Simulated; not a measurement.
TiAl2: spectral function in the small cell's zone. The structure is tetragonal, space group I4_1/amd (No. 141). The conventional cell has a = 3.949 Å, b = 3.949 Å, c = 24.153 Å, α = 90.00°, β = 90.00°, γ = 90.00°. Nearest to Ti lie 10 Al at 2.73 to 2.86 Å and 2 Ti at 3.01 Å. Nearest to Al lie 6 Al at 2.72 to 2.87 Å and 6 Ti at 2.80 to 2.86 Å. Al has 4 Ti at 2.73 Å and 8 Al at 2.79 to 2.87 Å nearest. Farther neighbours are not listed. The calculation used DFT, r2SCAN, plane-wave PAW, default files, scalar-relativistic, with cutoff 500 eV, 12×12×12 k-mesh, Fermi-Dirac occupations, smearing width 0.05 eV, photon energies (21.2, 150, 1486.7, 5414.7) eV, gaussian fwhm 0.6 eV, lorentzian fwhm at zero 0.2 eV, sample temperature 300 K, light linear, analyser angle 10 deg from the beam (unpolarised) or the polarisation (linear), emission gaussian fwhm 0.8 eV, DOS k mesh 18×18×18, DOS method tetrahedron, spectral half width 0.1 eV, supercell matrix ([4, 2, -3], [2, 4, -3], [-3, -3, 4]), paw. The least gap of the main run, on its meshes and path is under 0.05 eV or none, the weight of the stored levels near the edges (6 eV each way at most) held by levels of under half a state is 86 %, in 19.2 levels a point and the strongest listed peak within 13 eV of the zero, at 1486.7 eV is 5.8 eV binding, mostly Al 3s. The strongest listed peak within 13 eV of the zero, at 21.2 eV is 1.1 eV binding, mostly Ti 3d and the Ti 3d centre of the filled part is -2.00 eV (3.1 states an atom). It took 1 run, 7.4 min in all on 2 threads of Arm Neoverse V1, shared host (the runs of this entry). In TiAl2, 1 % of the unfolded weight of the stored levels near the edges (6 eV each way at most) lies in levels of weight 0.8 or more, which follow one band of the small cell, and 86 % in levels under 0.5; close or degenerate levels can share a band's weight without a visible splitting, and the cell has no clear gap on its mesh. At 21.2 eV the valence spectrum has its highest listed peak within 10.8 eV at 1.1 eV (Ti 3d).

```xyz
12
Lattice="-1.9744 1.9744 12.0765 1.9744 -1.9744 12.0765 1.9744 1.9744 -12.0765" Properties=species:S:1:pos:R:3 pbc="T T T"
Ti    0.0000    0.0000    1.8839
Ti    0.0000    1.9744    7.9221
Ti    0.0000    0.0000   22.2692
Ti    0.0000    1.9744    4.1544
Al    0.0000    0.0000   14.1629
Al    1.9744    0.0000    0.0008
Al    1.9744    0.0000   12.0757
Al    1.9744    0.0000    3.9519
Al    1.9744    0.0000    8.1246
Al    0.0000    0.0000   18.1140
Al    0.0000    0.0000    6.0391
Al    0.0000    0.0000    9.9902
```

[Logs are printed without paths, hosts, clocks, repeated set-up lines and the standing remarks that a program may print on its own settings, such as how far it seeks lower states.]

[Hosts, paths, dates, database ids (printed as entryN), source tags and the programs' standing remarks are cut or masked in the printed files.]

[Maps of the electrostatic potential energy from the program leave out the sawtooth potential of an applied field or a dipole correction, so their vacuum need not be flat; work functions include it.]
